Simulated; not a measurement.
# MgH2S2 (model structure) sheet: optical absorption

Wanted: the polarisability per area and the absorbance of a MgH2S2 (model structure) sheet. The cell was made here by substitution or stacking, whether or not such a phase is known.

Program: an electronic-structure code. Level of theory: DFT, PBE, plane-wave PAW, default files, scalar-relativistic, independent-particle optical response without local fields. Results are calculated unless marked as measured.

### Step 1. Starting point

The cell holds 5 atoms: 2 S, 1 Mg and 2 H. Its edges and angles: a = 3.847 Å, b = 3.847 Å, c = 33.406 Å, α = 90.0°, β = 90.0°, γ = 59.8°. All O replaced by S in a single layer of MgH2O2. Vacuum lies along c. The height across the vacuum is the one that the program set for its solve, not the one typed.

### Step 2. Relaxation

Spectra hang on bond lengths, so the cell is first brought to its minimum.

This step: DFT, PBE, plane-wave PAW, default files, scalar-relativistic, relaxation.

Input file input.yaml:

```yaml
crystal:
  lattice:
    - [3.84733118, 0.0, 0.0]
    - [1.93641195, 3.32449484, 0.0]
    - [0.0, 0.0, 19.97103023]
  atoms:
    - { symbol: S, position: [0.0, 0.0, 0.5635477] }
    - { symbol: S, position: [0.65815421, 0.65815421, 0.4364523] }
    - { symbol: Mg, position: [0.32734111, 0.33081311, 0.5] }
    - { symbol: H, position: [0.91421383, 0.07616783, 0.62025339] }
    - { symbol: H, position: [0.58198638, 0.74394038, 0.37974661] }
  periodic: [true, true, false]
kpoints:
  mp_grid: { grid: [8, 8, 1] }
scf:
  occupations: { method: fermi_dirac, width: 0.05 }
hamiltonian:
  xc: pbe
  pseudopotentials: { kind: paw }
output:
  forces: true
  stress: true
relax:
  f_tol: 0.02
  max_steps: 50
  cell: {}
```

The run is started by

```sh
$ dft run input.yaml --threads 4 --pin off --max-ram 8192MiB --backend cpu --events-out ev --progress --plain --runs-dir out
```

Numbers of over 12 decimals in the logs are rounded to 6 here.

The program printed:

```text
Warning: crystal.periodic: the lattice vector that does not repeat stood 0.000° off the slab's normal, 19.971 Å along it as the deck builds it. The run solves the slab on a vector along the normal, 33.406 Å long, with every atom where it was (on the deck's vector they left 15.17 Å outside them, and the widest stretch free of ions among them is 1.27 Å). A fractional position that the run reports is one of the run's ce [...]
crystal.periodic: the lattice vector that does not repeat stood 0.000° off the slab's normal, 19.971 Å along it as the deck builds it. The run solves the slab on a vector along the normal, 33.406 Å long, with every atom where it was (on the deck's vector they left 15.17 Å outside them, and the widest stretch free of ions among them is 1.27 Å). A fractional position that the run reports is one of the run's cell, which [...]
Engine: dft, x86_64-unknown-linux-gnu
Pseudopotentials: kind: paw
Pseudopotential: S, paw, valence charge 6, recommended cutoff 420 eV (normal), S.paw
Pseudopotential: Mg, paw, valence charge 10, recommended cutoff 420 eV (normal), Mg.paw
Pseudopotential: H, paw, valence charge 1, recommended cutoff 420 eV (normal), H.paw
Functional definition: PBE
  parameter kappa = 0.804
  parameter beta = 0.066725
  exchange = pbe_x(kappa = kappa, mu = beta*pi^2/3)
  correlation = pbe_c(beta = beta)
Crystal: 5 atoms, lattice volume = 427.281 Å³
Basis set: ecut = 420 eV, 8343 PW (Γ), exchange–correlation on 54×54×450 points (8 copies of the dense FFT grid, shifted against one another)
Bands: 17, of which v1, the nominal top of the filled ones, is band 12 counted from 1 (11 counted from 0)
Symmetry: 2 space group operations
Space group: C2 (ITA 5), of the structure as read, at distance tolerance 7.5e-5 Å
k-points: 21 of 64 (time reversal used)
Non-local potential: S, projectors of the file, l = 0: 2, l = 1: 2, l = 2: 2
Non-local potential: Mg, projectors of the file, l = 0: 3, l = 1: 2, l = 2: 1
Non-local potential: H, projectors of the file, l = 0: 2, l = 1: 1
PAW form: soft (Blöchl's): semilocal exchange-correlation on the pseudo side does not see the compensation charge
PAW one-centre angular grid: S, 110 points (default); XC on 64 Gauss nodes
PAW one-centre angular grid: Mg, 110 points (default); XC on 64 Gauss nodes
PAW one-centre angular grid: H, 110 points (default); XC on 64 Gauss nodes
Initial density: superposition of atomic densities (neutral atoms: chi_scale 0, normalization atom), corrected by the library's trained network
Initial wavefunctions: pseudopotential atomic-orbital guess
Functional: x = pbe(κ = 0.804, μ = 0.219515), c = pbe(β = 0.066725)
SCF iter   1: F=—  HF=-3761.630000 eV  |F-HF|=—  |Δ(HF+E_count)|=         —  Δρ=8.76e-4  dr2=1.89e-2  ethr=1.77e-3  ⟨swp⟩=11.6  Hψ=3138  notcnv=0
preconditioner: auto → none  [insulator: Δε(μ)=4.066 eV  Ē_g=11.176 eV  σ=0.050 eV  W_gap=1.00  n_scr=16 (ndim 8)  ℏωp=7.2 eV  f_vac=0.788  D(μ)=0.00/eV (n_scr^D=0)  ε∞_Penn≈1.4]
SCF iter   2: F=—  HF=-3761.626428 eV  |F-HF|=—  |Δ(HF+E_count)|=   3.57e-3  Δρ=5.57e-4  dr2=4.10e-3  ethr=7.87e-5  ⟨swp⟩=2.3  Hψ=748  notcnv=0  defer=21
SCF iter   3: F=—  HF=-3761.627039 eV  |F-HF|=—  |Δ(HF+E_count)|=   6.11e-4  Δρ=3.22e-4  dr2=9.28e-4  ethr=1.71e-5  ⟨swp⟩=2.0  Hψ=583  notcnv=0  defer=21
SCF iter   4: F=—  HF=-3761.626889 eV  |F-HF|=—  |Δ(HF+E_count)|=   1.50e-4  Δρ=7.06e-5  dr2=8.85e-5  ethr=3.87e-6  ⟨swp⟩=3.1  Hψ=581  notcnv=0  defer=21
SCF iter   5: F=—  HF=-3761.626860 eV  |F-HF|=—  |Δ(HF+E_count)|=   2.88e-5  Δρ=2.95e-5  dr2=3.42e-6  ethr=3.69e-7  ⟨swp⟩=2.3  Hψ=481  notcnv=0  defer=21
SCF iter   6: F=—  HF=-3761.626866 eV  |F-HF|=—  |Δ(HF+E_count)|=   5.95e-6  Δρ=7.37e-6  dr2=2.38e-7  ethr=1.43e-8  ⟨swp⟩=2.2  Hψ=521  notcnv=0  defer=21
SCF iter   7: F=-3761.626866 eV  HF=-3761.626866 eV  |F-HF|=8.62e-9  |Δ(HF+E_count)|=   4.13e-7  Δρ=1.60e-6  dr2=6.10e-9  ethr=4.17e-10  ⟨swp⟩=5.8  Hψ=1389  notcnv=0
SCF 1 converged in 7 iterations: F = -3761.626866 eV  dr2 = 6.10e-9
  greatest PAW one-centre occupation: 1.000 electrons in one spin orbital (limit 2), on the Mg atom at site 2 (counted from 0), in its partial waves of l = 0
relax step   1: F+E_penalty+E_count = -3761.62686626 eV  Δ(F+E_penalty+E_count) = +0.000e0 eV  max|allowed force component| = 6.779e0 eV/Å  Δτ_max = 0.0000 Å  P = +2.732 N/m  Ω = 427.281 Å³  fix = [c, alpha, beta]  reactions: c +0.000 N/m; alpha +0.000, beta +0.000 N/m/rad  (7 SCF iters, dr2 threshold 1.00e-7 eV, accepted)
Crystal: 5 atoms, lattice volume = 437.829 Å³
Basis set: ecut = 420 eV, 8671 PW (Γ), exchange–correlation on 54×54×450 points (8 copies of the dense FFT grid, shifted against one another)
Initial density: handed on by an earlier stage of this run
Initial wavefunctions: those handed on with the density
iter 1 solved again at ethr=9.66e-4 eV; its pass at ethr=3.10e-3 eV (dr2=2.32e-1 eV) is discarded
SCF iter   1: F=—  HF=-3762.673389 eV  |F-HF|=—  |Δ(HF+E_count)|=         —  Δρ=1.01e-2  dr2=2.39e-1  ethr=9.66e-4  ⟨swp⟩=1.2  Hψ=2646  notcnv=0
preconditioner: auto → none  [insulator: Δε(μ)=3.409 eV  Ē_g=10.477 eV  σ=0.050 eV  W_gap=1.00  n_scr=16 (ndim 8)  ℏωp=7.1 eV  f_vac=0.787  D(μ)=0.00/eV (n_scr^D=0)  ε∞_Penn≈1.5]
SCF iter   2: F=—  HF=-3762.629081 eV  |F-HF|=—  |Δ(HF+E_count)|=   4.43e-2  Δρ=4.28e-3  dr2=3.34e-2  ethr=9.66e-4  ⟨swp⟩=2.2  Hψ=616  notcnv=0  defer=1
SCF iter   3: F=—  HF=-3762.630199 eV  |F-HF|=—  |Δ(HF+E_count)|=   1.12e-3  Δρ=1.12e-3  dr2=5.29e-3  ethr=1.39e-4  ⟨swp⟩=2.6  Hψ=676  notcnv=0  defer=3
SCF iter   4: F=—  HF=-3762.629899 eV  |F-HF|=—  |Δ(HF+E_count)|=   3.01e-4  Δρ=3.60e-4  dr2=1.17e-3  ethr=2.20e-5  ⟨swp⟩=2.5  Hψ=589  notcnv=0  defer=3
SCF iter   5: F=—  HF=-3762.629660 eV  |F-HF|=—  |Δ(HF+E_count)|=   2.39e-4  Δρ=1.08e-4  dr2=3.66e-5  ethr=4.87e-6  ⟨swp⟩=2.3  Hψ=485  notcnv=0  defer=3
SCF iter   6: F=—  HF=-3762.629676 eV  |F-HF|=—  |Δ(HF+E_count)|=   1.69e-5  Δρ=1.75e-5  dr2=9.23e-7  ethr=1.53e-7  ⟨swp⟩=2.4  Hψ=528  notcnv=0  defer=3
SCF iter   7: F=-3762.629677 eV  HF=-3762.629677 eV  |F-HF|=2.37e-10  |Δ(HF+E_count)|=   8.26e-7  Δρ=3.22e-6  dr2=3.17e-8  ethr=2.08e-9  ⟨swp⟩=5.7  Hψ=1356  notcnv=0
SCF 2 converged in 7 iterations: F = -3762.629677 eV  dr2 = 3.17e-8
relax step   2: F+E_penalty+E_count = -3762.62967730 eV  Δ(F+E_penalty+E_count) = -1.003e0 eV  max|allowed force component| = 1.881e0 eV/Å  Δτ_max = 0.1926 Å  P = +1.399 N/m  Ω = 437.829 Å³  energy of the carried Pulay correction = -9.485e-4 eV  fix = [c, alpha, beta]  reactions: c +0.000 N/m; alpha -0.000, beta -0.000 N/m/rad  (7 SCF iters, dr2 threshold 5.00e-7 eV, accepted)
[...]
SCF iter   5: F=—  HF=-3762.666796 eV  |F-HF|=—  |Δ(HF+E_count)|=   3.89e-5  Δρ=9.26e-5  dr2=8.06e-5  ethr=1.54e-6  ⟨swp⟩=3.0  Hψ=557  notcnv=0
SCF iter   6: F=—  HF=-3762.666790 eV  |F-HF|=—  |Δ(HF+E_count)|=   6.01e-6  Δρ=3.35e-5  dr2=9.86e-6  ethr=3.36e-7  ⟨swp⟩=2.4  Hψ=492  notcnv=0
SCF iter   7: F=-3762.666790 eV  HF=-3762.666790 eV  |F-HF|=7.74e-8  |Δ(HF+E_count)|=   1.81e-7  Δρ=6.16e-6  dr2=2.79e-7  ethr=2.08e-9  ⟨swp⟩=4.6  Hψ=1557  notcnv=0
SCF 3 converged in 7 iterations: F = -3762.666790 eV  dr2 = 2.79e-7
relax step   3: F+E_penalty+E_count = -3762.66678996 eV  Δ(F+E_penalty+E_count) = -3.711e-2 eV  max|allowed force component| = 1.279e0 eV/Å  Δτ_max = 0.1960 Å  P = +0.826 N/m  Ω = 446.178 Å³  energy of the carried Pulay correction = -1.683e-3 eV  fix = [c, alpha, beta]  reactions: c +0.000 N/m; alpha +0.000, beta +0.000 N/m/rad  (7 SCF iters, dr2 threshold 5.00e-7 eV, accepted)
[...]
relax step   4: F+E_penalty+E_count = -3762.75792039 eV  Δ(F+E_penalty+E_count) = -9.113e-2 eV  max|allowed force component| = 3.085e-1 eV/Å  Δτ_max = 0.1620 Å  P = +0.678 N/m  Ω = 459.770 Å³  energy of the carried Pulay correction = -2.850e-3 eV  fix = [c, alpha, beta]  reactions: c +0.000 N/m; alpha +0.000, beta +0.000 N/m/rad  (6 SCF iters, dr2 threshold 5.00e-7 eV, accepted)
[...]
relax step   5: F+E_penalty+E_count = -3762.77872925 eV  Δ(F+E_penalty+E_count) = -2.081e-2 eV  max|allowed force component| = 1.462e-1 eV/Å  Δτ_max = 0.0608 Å  P = -0.054 N/m  Ω = 462.169 Å³  energy of the carried Pulay correction = -3.052e-3 eV  fix = [c, alpha, beta]  reactions: c -0.000 N/m; alpha -0.000, beta -0.000 N/m/rad  (6 SCF iters, dr2 threshold 5.00e-7 eV, accepted)
[...]
relax step   6: F+E_penalty+E_count = -3762.77964777 eV  Δ(F+E_penalty+E_count) = -9.185e-4 eV  max|allowed force component| = 3.298e-2 eV/Å  Δτ_max = 0.0090 Å  P = +0.034 N/m  Ω = 462.008 Å³  energy of the carried Pulay correction = -3.038e-3 eV  fix = [c, alpha, beta]  reactions: c +0.000 N/m; alpha +0.000, beta +0.000 N/m/rad  (5 SCF iters, dr2 threshold 5.00e-7 eV, accepted)
[...]
relax step   7: F+E_penalty+E_count = -3762.77969744 eV  Δ(F+E_penalty+E_count) = -4.967e-5 eV  max|allowed force component| = 9.297e-3 eV/Å  Δτ_max = 0.0016 Å  P = +0.029 N/m  Ω = 462.283 Å³  energy of the carried Pulay correction = -3.061e-3 eV  fix = [c, alpha, beta]  reactions: c +0.000 N/m; alpha -0.000, beta -0.000 N/m/rad  (5 SCF iters, dr2 threshold 6.80e-8 eV, accepted)
[...]
relax step   8: F+E_penalty+E_count = -3762.78265376 eV  Δ(F+E_penalty+E_count) = -2.956e-3 eV  max|allowed force component| = 8.070e-3 eV/Å  Δτ_max = 0.0000 Å  P = +0.039 N/m  Ω = 462.283 Å³  fix = [c, alpha, beta]  reactions: c +0.000 N/m; alpha -0.000, beta -0.000 N/m/rad  stress off target by 5.65e-2 N/m on what of the cell is left free  SCF on the basis re-selected at this cell (its energy is not comparable with the rows above)  (7 SCF iters)
[...]
relax step   9: F+E_penalty+E_count = -3762.78271757 eV  Δ(F+E_penalty+E_count) = -6.381e-5 eV  max|allowed force component| = 6.713e-4 eV/Å  Δτ_max = 0.0046 Å  P = +0.005 N/m  Ω = 462.918 Å³  energy of the carried Pulay correction = -3.976e-5 eV  fix = [c, alpha, beta]  reactions: c +0.000 N/m; alpha +0.000, beta +0.000 N/m/rad  (6 SCF iters, dr2 threshold 3.65e-9 eV, accepted)
iter 1 solved again at ethr=1.39e-6 eV; its pass at ethr=3.10e-3 eV (dr2=3.33e-4 eV) is discarded
SCF iter   1: F=—  HF=-3762.782511 eV  |F-HF|=—  |Δ(HF+E_count)|=         —  Δρ=1.23e-5  dr2=2.15e-8  ethr=1.39e-6  ⟨swp⟩=4.1  Hψ=3830  notcnv=0
eigensolver tolerance schedule: the retry pair's looser diagonalisation over-reported the residual by 15477.19 of it (diagonalisation noise at an unbounded share of the residual, at the tolerance the schedule requests for it); recorded, not acted on — ethr = c·dr2/N_el stays at c = 1.0e-1
preconditioner: auto → none  [insulator: Δε(μ)=3.529 eV  Ē_g=10.346 eV  σ=0.050 eV  W_gap=1.00  n_scr=16 (ndim 8)  ℏωp=6.9 eV  f_vac=0.789  D(μ)=0.00/eV (n_scr^D=0)  ε∞_Penn≈1.4]
SCF iter   2: F=—  HF=-3762.782664 eV  |F-HF|=—  |Δ(HF+E_count)|=   1.53e-4  Δρ=6.20e-6  dr2=8.58e-9  ethr=8.96e-11  ⟨swp⟩=4.2  Hψ=933  notcnv=0
SCF iter   3: F=—  HF=-3762.782727 eV  |F-HF|=—  |Δ(HF+E_count)|=   6.29e-5  Δρ=2.92e-6  dr2=2.46e-9  ethr=3.57e-11  ⟨swp⟩=2.2  Hψ=512  notcnv=0
SCF iter   4: F=—  HF=-3762.782755 eV  |F-HF|=—  |Δ(HF+E_count)|=   2.79e-5  Δρ=8.86e-7  dr2=4.55e-10  ethr=1.03e-11  ⟨swp⟩=2.5  Hψ=531  notcnv=0
SCF iter   5: F=—  HF=-3762.782761 eV  |F-HF|=—  |Δ(HF+E_count)|=   6.33e-6  Δρ=9.80e-8  dr2=2.44e-11  ethr=1.00e-12  ⟨swp⟩=6.5  Hψ=2047  notcnv=0
SCF iter   6: F=-3762.782761 eV  HF=-3762.782761 eV  |F-HF|=7.11e-9  |Δ(HF+E_count)|=   2.12e-7  Δρ=2.89e-8  dr2=3.34e-12  ethr=1.00e-12  ⟨swp⟩=7.5  Hψ=1625  notcnv=0
SCF 10 converged in 6 iterations: F = -3762.782761 eV  dr2 = 3.34e-12
relax step  10: F+E_penalty+E_count = -3762.78276123 eV  Δ(F+E_penalty+E_count) = -4.366e-5 eV  max|allowed force component| = 7.223e-4 eV/Å  Δτ_max = 0.0000 Å  P = +0.006 N/m  Ω = 462.918 Å³  fix = [c, alpha, beta]  reactions: c +0.000 N/m; alpha +0.000, beta +0.000 N/m/rad  stress off target by 1.82e-2 N/m on what of the cell is left free  SCF on the basis re-selected at this cell (its energy is not comparable with the rows above)  (6 SCF iters)
basis re-selected at this cell: Δ(F+E_penalty+E_count) = -4.366e-5 eV, ΔP = +0.000 N/m vs the last step (what re-selecting the basis moved, of the pressure what is left beyond the Pulay correction that the steps carried, after the strain that the cell walked since its last selection, with what the two solves' SCF thresholds leave and, on support functions, any second-order correction that the steps lacked; it is no m [...]
SCF converged after 6 iterations
Free energy (F): -3762.782761 eV
Harris-Foulkes:  -3762.782761 eV  (|F-HF|=7.11e-9)
Internal energy: -3762.782761 eV  (E = F + TS)
E sigma→0 (E₀):  -3762.782761 eV
Fermi energy:    -3.149450 eV
--- Per-component energies (eV) ---
  E_band       = -591.238691
  E_kinetic    = 317.257584
  E_local      = -28144.246862  (includes V_loc(G=0)·N_el)
  E_nonlocal   = 155.119973
  E_hartree    = 13678.102363
  E_xc         = -241.299229
  E_vxc        = -235.483212  (∫ρ·V_xc dr)
  E_paw        = -1494.581796  (= ΣΔE_a)
  E_vpaw       = -40.088638  (= ΣTr[D̂ρ^β])
  E_aug_tail   = -0.002374  (compensation charges beyond the density's cutoff)
  E_ewald      = 11966.867578
  E_smearing   = -0.000000  (= −TS)
  E_closure    = -0.000000  (closes the sum)
  Σ components = -3762.782761   (vs F -3762.782761, Δ=0.00e0)
--- Forces (eV/Å), atoms counted from 1 ---
  atom   1  S     -0.00029447    -0.00040761     0.00072228
  atom   2  S      0.00050043     0.00004930    -0.00072228
  atom   3  Mg     0.00002597    -0.00004518     0.00000000
  atom   4  H     -0.00039332     0.00004233    -0.00053078
  atom   5  H      0.00016138     0.00036117     0.00053078
  max |Σ_I F_I| component: 1.50e-8 eV/Å
--- 2D stress c σ (N/m, compression-positive) ---
       -0.000619      -0.010806      -0.000000
       -0.010806       0.011969       0.000000
       -0.000000       0.000000      -0.000000
  P = ½ c Tr σ = 0.0057 N/m
--- Relaxed structure (8 steps of the walk, 8 accepted, 2 SCFs on fresh bases) ---
  F+E_penalty+E_count = -3762.78276123 eV   max|allowed force component| = 7.223e-4 eV/Å   (the final SCF, on the basis selected at the relaxed cell)
  cell:  # Å, volume = 462.9175 Å³
    - [4.001991, -0.00440854, 0]
    - [2.010445, 3.460356, 0]
    - [0, 0, 33.406336]
  atoms:
    - { symbol: S, position: [-0.036848, 0.028751, 0.335810] }
    - { symbol: S, position: [0.629403, 0.695002, 0.262011] }
    - { symbol: Mg, position: [0.296246, 0.361908, 0.298911] }
    - { symbol: H, position: [0.962912, 0.028171, 0.376232] }
    - { symbol: H, position: [0.629983, 0.695243, 0.221589] }
```

Wall time 27 s (4 threads of INTEL XEON PLATINUM 8581C at 2.10GHz (Emerald Rapids), shared host); peak memory 0.73 GiB.

With the open boundary the program solves in a cell lengthened to 33.4 Å along the normal; volumes below are of that cell.

The steps of the relaxation:

```
step  energy less that of the first step (eV)  largest force component (eV/Å)  volume (Å³)
   1                                   0.0000                          6.7791       427.28
   2                                  -1.0028                          1.8808       437.83
   3                                  -1.0399                          1.2794       446.18
   4                                  -1.1311                          0.3085       459.77
   5                                  -1.1519                          0.1462       462.17
   6                                  -1.1528                          0.0330       462.01
   7                                  -1.1528                          0.0093       462.28
  8*                                  -1.1558                          0.0081       462.28
   9                                  -1.1559                          0.0007       462.92
 10*                                  -1.1559                          0.0007       462.92
```

Relaxation steps marked * repeat the geometry before them on a plane-wave basis chosen anew for their cell, so energy and pressure can jump there.

Forces are held to the 2 operations that the run works with; a distortion that breaks them can't arise in this run.

```
cell as run  before  after  change
      a (Å)   3.847  4.002  +4.0 %
      b (Å)   3.847  4.002  +4.0 %
      γ (°)   59.78  59.91  +0.2 %
```

The atoms that moved most (Å, along periodic axes as changes of fractional coordinates times the final cell, across vacuum about the mean position):

```
atom      dx      dy      dz  length
  H4   0.098  -0.166   0.181   0.265
  H5   0.094  -0.169  -0.181   0.265
  S2  -0.041   0.128   0.036   0.139
  S1  -0.090   0.100  -0.036   0.139
 Mg3  -0.062   0.108   0.000   0.124
```

Final coordinates:

```cif
data_structure
_symmetry_space_group_name_H-M 'P 1'
_symmetry_Int_Tables_number 1
_cell_length_a 4.0020
_cell_length_b 4.0020
_cell_length_c 33.4063
_cell_angle_alpha 90.000
_cell_angle_beta 90.000
_cell_angle_gamma 59.907
_cell_volume 462.92
loop_
_atom_site_label
_atom_site_type_symbol
_atom_site_fract_x
_atom_site_fract_y
_atom_site_fract_z
_atom_site_occupancy
S1 S 0.96315 0.02875 0.33581 1
S2 S 0.62940 0.69500 0.26201 1
Mg3 Mg 0.29625 0.36191 0.29891 1
H4 H 0.96291 0.02817 0.37623 1
H5 H 0.62998 0.69524 0.22159 1
```

The relaxation ends with a largest force component of 7.2e-4 eV/Å.

(Part 1 of 3 ends here.)

[Logs are printed without paths, hosts, clocks, repeated set-up lines and the standing remarks that a program may print on its own settings, such as how far it seeks lower states.]

[Hosts, paths, dates, database ids (printed as entryN), source tags and the programs' standing remarks are cut or masked in the printed files.]
